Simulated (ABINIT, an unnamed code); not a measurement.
# AlPO4 (I-4): G0W0 with ABINIT, start to end, part 2 of 3

How does a plane-wave GW calculation on AlPO4 (I-4) run from the first input to the gap?

ABINIT 10.8.3; LDA and many-body steps on it, plane waves. Known limits of the many-body steps: not at the basis limit.

So far. Step 2 (Ground state): The gap is direct, at Γ.

## 3. Bands along the symmetry lines

Level of this step: DFT, LDA, plane waves, norm-conserving pseudopotentials (ABINIT).

The cheap functional maps the bands first; the places of the edges decide which points the dearer methods must see.

run.abi reads:

```
acell 3*1.0 Angstrom
rprim 
  -2.510356154100 2.510356154100 3.689080783300
  2.510356154100 -2.510356154100 3.689080783300
  2.510356154100 2.510356154100 -3.689080783300
ntypat 3
znucl 13 15 8
natom 6
typat 1 2 3 3 3 3
xred 
  0.000000000000 0.000000000000 0.000000000000
  0.750000000000 0.250000000000 0.500000000000
  0.961978630000 0.598111740000 0.824924340000
  0.862945710000 0.038021370000 0.636133110000
  0.773187400000 0.137054290000 0.175075660000
  0.401888260000 0.226812600000 0.363866890000
pp_dirpath "pseudos"
pseudos "Al.upf, P.upf, O.upf"
ecut 36
iscf -2
irdden 1
kptopt 0
nkpt 76
kpt 
  0.00000000 0.00000000 0.00000000
  0.00000000 0.00000000 0.06250000
  0.00000000 0.00000000 0.12500000
  0.00000000 0.00000000 0.18750000
  0.00000000 0.00000000 0.25000000
  0.00000000 0.00000000 0.31250000
  0.00000000 0.00000000 0.37500000
  0.00000000 0.00000000 0.43750000
  0.00000000 0.00000000 0.50000000
  0.03125000 0.03125000 0.46875000
  0.06250000 0.06250000 0.43750000
  0.09375000 0.09375000 0.40625000
  0.12500000 0.12500000 0.37500000
  0.15625000 0.15625000 0.34375000
  0.18750000 0.18750000 0.31250000
  0.21875000 0.21875000 0.28125000
  0.25000000 0.25000000 0.25000000
  0.21875000 0.28125000 0.21875000
  0.18750000 0.31250000 0.18750000
  0.15625000 0.34375000 0.15625000
  0.12500000 0.37500000 0.12500000
  0.09375000 0.40625000 0.09375000
  0.06250000 0.43750000 0.06250000
  0.03125000 0.46875000 0.03125000
  0.00000000 0.50000000 0.00000000
  0.00000000 0.43750000 0.00000000
  0.00000000 0.37500000 0.00000000
  0.00000000 0.31250000 0.00000000
  0.00000000 0.25000000 0.00000000
  0.00000000 0.18750000 0.00000000
  0.00000000 0.12500000 0.00000000
  0.00000000 0.06250000 0.00000000
  0.00000000 0.00000000 0.00000000
  0.06250000 0.06250000 -0.06250000
  0.12500000 0.12500000 -0.12500000
  0.18750000 0.18750000 -0.18750000
  0.25000000 0.25000000 -0.25000000
  0.31250000 0.31250000 -0.31250000
  0.37500000 0.37500000 -0.37500000
  0.43750000 0.43750000 -0.43750000
  0.50000000 0.50000000 -0.50000000
  0.48322053 0.51677947 -0.48322053
  0.46644105 0.53355895 -0.46644105
  0.44966158 0.55033842 -0.44966158
  0.43288211 0.56711789 -0.43288211
  0.41610264 0.58389736 -0.41610264
  0.39932316 0.60067684 -0.39932316
  0.38254369 0.61745631 -0.38254369
  0.36576422 0.63423578 -0.36576422
  -0.36576422 0.36576422 0.36576422
  -0.32004369 0.32004369 0.32004369
  -0.27432316 0.27432316 0.27432316
  -0.22860264 0.22860264 0.22860264
  -0.18288211 0.18288211 0.18288211
  -0.13716158 0.13716158 0.13716158
  -0.09144105 0.09144105 0.09144105
  -0.04572053 0.04572053 0.04572053
  0.00000000 0.00000000 0.00000000
  0.00000000 0.00000000 0.50000000
  -0.02894106 0.02894106 0.50000000
  -0.05788211 0.05788211 0.50000000
  -0.08682317 0.08682317 0.50000000
  -0.11576422 0.11576422 0.50000000
  -0.14470528 0.14470528 0.50000000
  -0.17364634 0.17364634 0.50000000
  -0.20258739 0.20258739 0.50000000
  -0.23152845 0.23152845 0.50000000
  0.50000000 0.50000000 -0.23152845
  0.50000000 0.50000000 -0.26508739
  0.50000000 0.50000000 -0.29864634
  0.50000000 0.50000000 -0.33220528
  0.50000000 0.50000000 -0.36576422
  0.50000000 0.50000000 -0.39932317
  0.50000000 0.50000000 -0.43288211
  0.50000000 0.50000000 -0.46644106
  0.50000000 0.50000000 -0.50000000
istwfk *1
nband 23
nbdbuf 2
tolwfr 1e-08
nstep 40
prtwf 0
prtvol 0
indata_prefix "in"
outdata_prefix "out"
tmpdata_prefix "tmp"
```

The run is started by

```bash
$ OMP_NUM_THREADS=1 mpirun -n 8 abinit run.abi > log
```

Numbers of over 12 decimals in the logs are rounded to 6 here.

Log:

```text
.Version 10.8.3 of ABINIT. v10.8.2 released Aug 2026.

 Symmetries : space group I-4 (# 82); Bravais tI (body-center tetrag.)
[... echo of the input left out ...]
== DATASET  1 ==================================================================
-   mpi_nproc: 8, omp_nthreads: 1 (-1 if OMP is not activated)

--- !DatasetInfo
iteration_state: {dtset: 1, }
dimensions: {natom: 6, nkpt: 76, mband: 23, nsppol: 1, nspinor: 1, nspden: 1, mpw: 6500, }
cutoff_energies: {ecut:  36.0, pawecutdg:  -1.0, }
electrons: {nelect:   3.20000000E+01, charge:   0.00000000E+00, occopt:   1.00000000E+00, tsmear:   1.00000000E-02, }

 Real(R)+Recip(G) space primitive vectors, cartesian coordinates (Bohr,Bohr^-1):
 R(1)= -4.7438856  4.7438856  6.9713523  G(1)=  0.0000000  0.1053988  0.0717221
 R(2)=  4.7438856 -4.7438856  6.9713523  G(2)=  0.1053988  0.0000000  0.0717221
 R(3)=  4.7438856  4.7438856 -6.9713523  G(3)=  0.1053988  0.1053988  0.0000000
 Unit cell volume ucvol=  6.2754582E+02 bohr^3
 Angles (23,13,12)=  1.21277272E+02  1.21277272E+02  8.78015798E+01 degrees

 getcut: wavevector=  0.0000  0.0000  0.0000  ngfft=  54  54  54
         ecut(hartree)=     36.000   => boxcut(ratio)=   2.06643

--- Pseudopotential description ------------------------------------------------
- Al Generated using ONCVPSP code by D. R. Hamann
- 13.00000   3.00000  180309                  znucl, zion, pspdat
12 -1012 2 -1 1854                            pspcod,pspxc,lmax,lloc,mmax
     nproj     2     2     2
  pspatm : epsatm=    0.57439143
         --- l  ekb(1:nproj) -->
             0    5.725870    0.726131
             1    6.190420    0.914022
             2   -4.229503   -0.925599
 pspatm: atomic psp has been read  and splines computed

- P Generated using ONCVPSP code by D. R. Hamann
- 15.00000   5.00000  180309                  znucl, zion, pspdat
12 -1012 2 -1 1298                            pspcod,pspxc,lmax,lloc,mmax
     nproj     2     2     2
  pspatm : epsatm=    7.03163270
         --- l  ekb(1:nproj) -->
[...]
pspatm: atomic psp has been read  and splines computed

- O Generated using ONCVPSP code by D. R. Hamann
-  8.00000   6.00000  201201                  znucl, zion, pspdat
12 -1012 2 -1 926                             pspcod,pspxc,lmax,lloc,mmax
     nproj     2     2     1
  pspatm : epsatm=    6.27558587
         --- l  ekb(1:nproj) -->
[...]
2   -1.033686
 pspatm: atomic psp has been read  and splines computed

--------------------------------------------------------------------------------

================================================================================
 prteigrs : about to open file out_EIG
 Non-SCF case, kpt    1 (  0.00000  0.00000  0.00000), residuals and eigenvalues=
  4.82E-09  4.05E-09  8.18E-09  2.80E-09  6.86E-09  3.80E-09  6.37E-09  5.43E-09
[...]
-1.2384E-01 -7.8672E-02 -5.6899E-02 -5.6899E-02  2.5879E-01  2.7743E-01
  3.1979E-01  3.1979E-01  3.5542E-01  3.7283E-01  4.0719E-01

--- !ResultsGS
iteration_state: {dtset: 1, }
comment   : Summary of ground state results
lattice_vectors:
- [ -4.7438856,   4.7438856,   6.9713523, ]
- [  4.7438856,  -4.7438856,   6.9713523, ]
- [  4.7438856,   4.7438856,  -6.9713523, ]
lattice_lengths: [   9.67516,    9.67516,    9.67516, ]
lattice_angles: [121.277, 121.277,  87.802, ] # degrees, (23, 13, 12)
lattice_volume:   6.2754582E+02
convergence: {deltae:  0.000E+00, res2:  0.000E+00, residm:  9.998E-09, diffor:  0.000E+00, }
etotal    :  -7.56251154E+01
entropy   :   0.00000000E+00
fermie    :  -4.68312555E-02
cartesian_stress_tensor: null
pressure_GPa: null
xred      :
- [  0.0000E+00,   0.0000E+00,   0.0000E+00, Al]
- [  7.5000E-01,   2.5000E-01,   5.0000E-01,  P]
- [  9.6198E-01,   5.9811E-01,   8.2492E-01,  O]
- [  8.6295E-01,   3.8021E-02,   6.3613E-01,  O]
- [  7.7319E-01,   1.3705E-01,   1.7508E-01,  O]
- [  4.0189E-01,   2.2681E-01,   3.6387E-01,  O]
cartesian_forces: null
force_length_stats: {min: null, max: null, mean: null, }

 Integrated electronic density in atomic spheres:
 ------------------------------------------------
 Atom  Sphere_radius  Integrated_density
[...]
================================================================================

 ----iterations are completed or convergence reached----

 Mean square residual over all n,k,spin=   62.153E-10; max=  99.979E-10
 reduced coordinates (array xred) for    6 atoms
[...]
0.773187400000      0.137054290000      0.175075660000
       0.401888260000      0.226812600000      0.363866890000

 cartesian coordinates (angstrom) at end:
    1      0.000000     0.000000     0.000000
    2     -0.000000     2.510356     1.844540
    3      1.157418     2.984289     2.712087
    4     -0.473933     3.667775     0.976994
    5     -1.157418     2.036423     2.712087
    6      0.473933     1.352938     0.976994
 length scales=  1.889726125908  1.889726125908  1.889726125908 bohr
              =  1.000000000000  1.000000000000  1.000000000000 angstroms
 prteigrs : about to open file out_EIG
 Eigenvalues (hartree) for nkpt=  76  k points:
 kpt#   1, nband= 23, wtk=  1.00000, kpt=  0.0000  0.0000  0.0000 (reduced coord)
[...]
kpt#   2, nband= 23, wtk=  1.00000, kpt=  0.0000  0.0000  0.0625 (reduced coord)
[...]
kpt#   3, nband= 23, wtk=  1.00000, kpt=  0.0000  0.0000  0.1250 (reduced coord)
[...]
kpt#  75, nband= 23, wtk=  1.00000, kpt=  0.5000  0.5000 -0.4664 (reduced coord)
[...]
0.25928    0.27779    0.31873    0.31927    0.35511    0.37185    0.40402
 kpt#  76, nband= 23, wtk=  1.00000, kpt=  0.5000  0.5000 -0.5000 (reduced coord)
  -0.77254   -0.69153   -0.67764   -0.67764   -0.32670   -0.28998   -0.23952   -0.23952
  -0.14767   -0.14105   -0.12825   -0.12825   -0.12384   -0.07867   -0.05690   -0.05690
   0.25879    0.27743    0.31979    0.31979    0.35542    0.37283    0.40719

== END DATASET(S) ==============================================================
================================================================================

 -outvars: echo values of variables after computation  --------
            nband          23
             nkpt          76
          spgroup          82
 [... the other variables as echoed above ...]

 Calculation completed.
```

Numbers from this step:

| Item | Value |
| --- | --- |
| gap | 5.674 eV |
| k of the valence top | 0, 0, 0 |
| k of the conduction bottom | 0, 0, 0 |
| least direct gap | 5.674 eV |

The gap is 5.674 eV, as in the run before at this level.

The electronic bands at the labelled points (eV, zero at the top of the highest filled band):

```
     point  band 13  band 14  band 15  band 16  band 17  band 18  band 19  band 20
         Γ    -1.74    -0.57     0.00     0.00     5.67     8.65    10.23    10.23
   halfway    -1.80    -0.52    -0.16    -0.12     6.79     9.17     9.43     9.99
         X    -1.59    -0.55    -0.30    -0.29     8.45     9.04     9.84     9.89
   halfway    -1.59    -0.56    -0.33    -0.32     8.55     9.10     9.53     9.74
         P    -1.58    -0.59    -0.37    -0.34     8.74     9.18     9.20     9.56
   halfway    -1.67    -0.67    -0.40    -0.16     8.35     8.60     9.43     9.82
         N    -1.73    -0.63    -0.38    -0.12     7.92     8.45     9.52     9.91
   halfway    -1.75    -0.57    -0.16    -0.08     6.50     8.99     9.55    10.16
         Γ    -1.74    -0.57     0.00     0.00     5.67     8.65    10.23    10.23
   halfway    -1.97    -0.66    -0.16    -0.16     6.72     8.88    10.05    10.05
         M    -2.10    -0.87    -0.27    -0.27     8.32     8.82     9.98     9.98
   halfway    -1.94    -0.85    -0.33    -0.26     8.42     8.90     9.68     9.95
         S    -1.71    -0.78    -0.46    -0.23     8.69     8.99     9.15     9.87
jump to S0    -1.71    -0.78    -0.46    -0.23     8.69     8.99     9.15     9.87
   halfway    -1.70    -0.55    -0.28    -0.09     6.84     9.25     9.38    10.13
         Γ    -1.74    -0.57     0.00     0.00     5.67     8.65    10.23    10.23
 jump to X    -1.59    -0.55    -0.30    -0.29     8.45     9.04     9.84     9.89
   halfway    -1.59    -0.55    -0.39    -0.29     8.58     9.10     9.61    10.03
         R    -1.63    -0.67    -0.41    -0.33     8.86     9.17     9.37     9.50
 jump to G    -1.63    -0.67    -0.41    -0.33     8.86     9.17     9.37     9.50
   halfway    -1.84    -0.82    -0.32    -0.31     8.52     8.98     9.63     9.76
         M    -2.10    -0.87    -0.27    -0.27     8.32     8.82     9.98     9.98
```

## 4. Empty states on the mesh, 4×4×4 mesh, 321 bands

The sums over transitions need many empty states on a uniform mesh; this step solves for them.

run.abi reads:

```
acell 3*1.0 Angstrom
rprim 
  -2.510356154100 2.510356154100 3.689080783300
  2.510356154100 -2.510356154100 3.689080783300
  2.510356154100 2.510356154100 -3.689080783300
ntypat 3
znucl 13 15 8
natom 6
typat 1 2 3 3 3 3
xred 
  0.000000000000 0.000000000000 0.000000000000
  0.750000000000 0.250000000000 0.500000000000
  0.961978630000 0.598111740000 0.824924340000
  0.862945710000 0.038021370000 0.636133110000
  0.773187400000 0.137054290000 0.175075660000
  0.401888260000 0.226812600000 0.363866890000
pp_dirpath "pseudos"
pseudos "Al.upf, P.upf, O.upf"
ecut 36
ngkpt 4 4 4
nshiftk 1
shiftk 0 0 0
kptopt 1
chksymbreak 0
iscf -2
irdden 1
istwfk *1
nband 321
nbdbuf 28
tolwfr 1e-09
nstep 60
prtvol 0
indata_prefix "in"
outdata_prefix "out"
tmpdata_prefix "tmp"
```

Log:

```text
.Version 10.8.3 of ABINIT. v10.8.2 released Aug 2026.

 Symmetries : space group I-4 (# 82); Bravais tI (body-center tetrag.)
[... echo of the input left out ...]
== DATASET  1 ==================================================================
-   mpi_nproc: 8, omp_nthreads: 1 (-1 if OMP is not activated)

--- !DatasetInfo
iteration_state: {dtset: 1, }
dimensions: {natom: 6, nkpt: 14, mband: 321, nsppol: 1, nspinor: 1, nspden: 1, mpw: 6498, }
cutoff_energies: {ecut:  36.0, pawecutdg:  -1.0, }
electrons: {nelect:   3.20000000E+01, charge:   0.00000000E+00, occopt:   1.00000000E+00, tsmear:   1.00000000E-02, }

 Real(R)+Recip(G) space primitive vectors, cartesian coordinates (Bohr,Bohr^-1):
 R(1)= -4.7438856  4.7438856  6.9713523  G(1)=  0.0000000  0.1053988  0.0717221
 R(2)=  4.7438856 -4.7438856  6.9713523  G(2)=  0.1053988  0.0000000  0.0717221
 R(3)=  4.7438856  4.7438856 -6.9713523  G(3)=  0.1053988  0.1053988  0.0000000
 Unit cell volume ucvol=  6.2754582E+02 bohr^3
 Angles (23,13,12)=  1.21277272E+02  1.21277272E+02  8.78015798E+01 degrees

 getcut: wavevector=  0.0000  0.0000  0.0000  ngfft=  54  54  54
         ecut(hartree)=     36.000   => boxcut(ratio)=   2.06643

--- Pseudopotential description ------------------------------------------------
- Al Generated using ONCVPSP code by D. R. Hamann
- 13.00000   3.00000  180309                  znucl, zion, pspdat
12 -1012 2 -1 1854                            pspcod,pspxc,lmax,lloc,mmax
     nproj     2     2     2
  pspatm : epsatm=    0.57439143
         --- l  ekb(1:nproj) -->
             0    5.725870    0.726131
             1    6.190420    0.914022
             2   -4.229503   -0.925599
 pspatm: atomic psp has been read  and splines computed

- P Generated using ONCVPSP code by D. R. Hamann
- 15.00000   5.00000  180309                  znucl, zion, pspdat
12 -1012 2 -1 1298                            pspcod,pspxc,lmax,lloc,mmax
     nproj     2     2     2
  pspatm : epsatm=    7.03163270
         --- l  ekb(1:nproj) -->
[...]
pspatm: atomic psp has been read  and splines computed

- O Generated using ONCVPSP code by D. R. Hamann
-  8.00000   6.00000  201201                  znucl, zion, pspdat
12 -1012 2 -1 926                             pspcod,pspxc,lmax,lloc,mmax
     nproj     2     2     1
  pspatm : epsatm=    6.27558587
         --- l  ekb(1:nproj) -->
[...]
2   -1.033686
 pspatm: atomic psp has been read  and splines computed

--------------------------------------------------------------------------------

================================================================================
 prteigrs : about to open file out_EIG
 Non-SCF case, kpt    1 (  0.00000  0.00000  0.00000), residuals and eigenvalues=
  4.15E-10  1.82E-10  4.21E-10  1.06E-10  2.64E-10  2.23E-10  3.98E-10  3.42E-10
  2.46E-10  2.73E-10  1.64E-10  3.10E-10  2.22E-10  3.34E-10  2.26E-10  4.70E-10
  2.18E-10  2.54E-10  5.88E-11  2.70E-10  1.92E-10  1.63E-10  2.41E-10  1.41E-10
[...]
7.49E-04
 -7.8131E-01 -6.7658E-01 -6.7658E-01 -6.7439E-01 -3.8125E-01 -2.5715E-01
 -2.5715E-01 -2.4856E-01 -1.4400E-01 -1.3045E-01 -1.1265E-01 -1.1265E-01
 -1.1070E-01 -6.7602E-02 -4.6831E-02 -4.6831E-02  1.6169E-01  2.7090E-01
[...]
4.2887E+00  4.3271E+00  4.3423E+00  4.3493E+00  4.3493E+00  4.3857E+00
  4.3858E+00  4.3937E+00  4.4040E+00  4.4040E+00  4.4286E+00  4.4403E+00
[...]
prteigrs : prtvol=0 or 1, do not print more k-points.

--- !ResultsGS
iteration_state: {dtset: 1, }
comment   : Summary of ground state results
lattice_vectors:
- [ -4.7438856,   4.7438856,   6.9713523, ]
- [  4.7438856,  -4.7438856,   6.9713523, ]
- [  4.7438856,   4.7438856,  -6.9713523, ]
lattice_lengths: [   9.67516,    9.67516,    9.67516, ]
lattice_angles: [121.277, 121.277,  87.802, ] # degrees, (23, 13, 12)
lattice_volume:   6.2754582E+02
convergence: {deltae:  0.000E+00, res2:  0.000E+00, residm:  9.984E-10, diffor:  0.000E+00, }
etotal    :  -7.56251154E+01
entropy   :   0.00000000E+00
fermie    :  -4.68312555E-02
cartesian_stress_tensor: null
pressure_GPa: null
xred      :
- [  0.0000E+00,   0.0000E+00,   0.0000E+00, Al]
- [  7.5000E-01,   2.5000E-01,   5.0000E-01,  P]
- [  9.6198E-01,   5.9811E-01,   8.2492E-01,  O]
- [  8.6295E-01,   3.8021E-02,   6.3613E-01,  O]
- [  7.7319E-01,   1.3705E-01,   1.7508E-01,  O]
- [  4.0189E-01,   2.2681E-01,   3.6387E-01,  O]
cartesian_forces: null
force_length_stats: {min: null, max: null, mean: null, }

 Integrated electronic density in atomic spheres:
 ------------------------------------------------
 Atom  Sphere_radius  Integrated_density
[...]
================================================================================

 ----iterations are completed or convergence reached----

 Mean square residual over all n,k,spin=   32.747E-11; max=  99.838E-11
 reduced coordinates (array xred) for    6 atoms
[...]
0.773187400000      0.137054290000      0.175075660000
       0.401888260000      0.226812600000      0.363866890000

 cartesian coordinates (angstrom) at end:
    1      0.000000     0.000000     0.000000
    2     -0.000000     2.510356     1.844540
    3      1.157418     2.984289     2.712087
    4     -0.473933     3.667775     0.976994
    5     -1.157418     2.036423     2.712087
    6      0.473933     1.352938     0.976994
 length scales=  1.889726125908  1.889726125908  1.889726125908 bohr
              =  1.000000000000  1.000000000000  1.000000000000 angstroms
 prteigrs : about to open file out_EIG
 Eigenvalues (hartree) for nkpt=  14  k points:
 kpt#   1, nband=321, wtk=  0.01563, kpt=  0.0000  0.0000  0.0000 (reduced coord)
[...]
4.28062    4.28062    4.28872    4.32712    4.34229    4.34926    4.34927    4.38575
   4.38576    4.39375    4.40399    4.40403    4.42856    4.44027    4.45769    4.45866
   4.45945
 prteigrs : prtvol=0 or 1, do not print more k-points.

== END DATASET(S) ==============================================================
================================================================================

 -outvars: echo values of variables after computation  --------
            nband         321
             nkpt          14
          spgroup          82
 [... the other variables as echoed above ...]

 Calculation completed.
```

Numbers from this step:

| Property | Result |
| --- | --- |
| gap | 5.674 eV |
| k of the valence top | 0, 0, 0 |
| k of the conduction bottom | 0, 0, 0 |
| least direct gap | 5.674 eV |
| k points computed | 14 |
| lowest point of the top converged band, above the valence top | 114.6563 eV |

On this mesh the gap is 5.674 eV.

(Part 2 of 3 ends here.)

[Paths, hosts, dates, memory and timing lines, banners, echoed tables and standing remarks are left out of the program output.]

[Logs are printed without paths, hosts, clocks, repeated set-up lines and the standing remarks that a program may print on its own settings, such as how far it seeks lower states.]

[Runs of the session that timed out or met a known fault of the program may be left out.]

[Hosts, paths, dates, database ids (printed as entryN), source tags and the programs' standing remarks are cut or masked in the printed files.]

[G0W0 gaps are taken among the corrected bands and points alone; a level outside them can change the order at an edge.]

[Where the unnamed code stands beside ABINIT at settings called matched, ABINIT's density can come from a denser mesh and the files from another edition; pairs whose starting gaps differed by over 0.03 eV were left out, so agreement reads better than it is.]
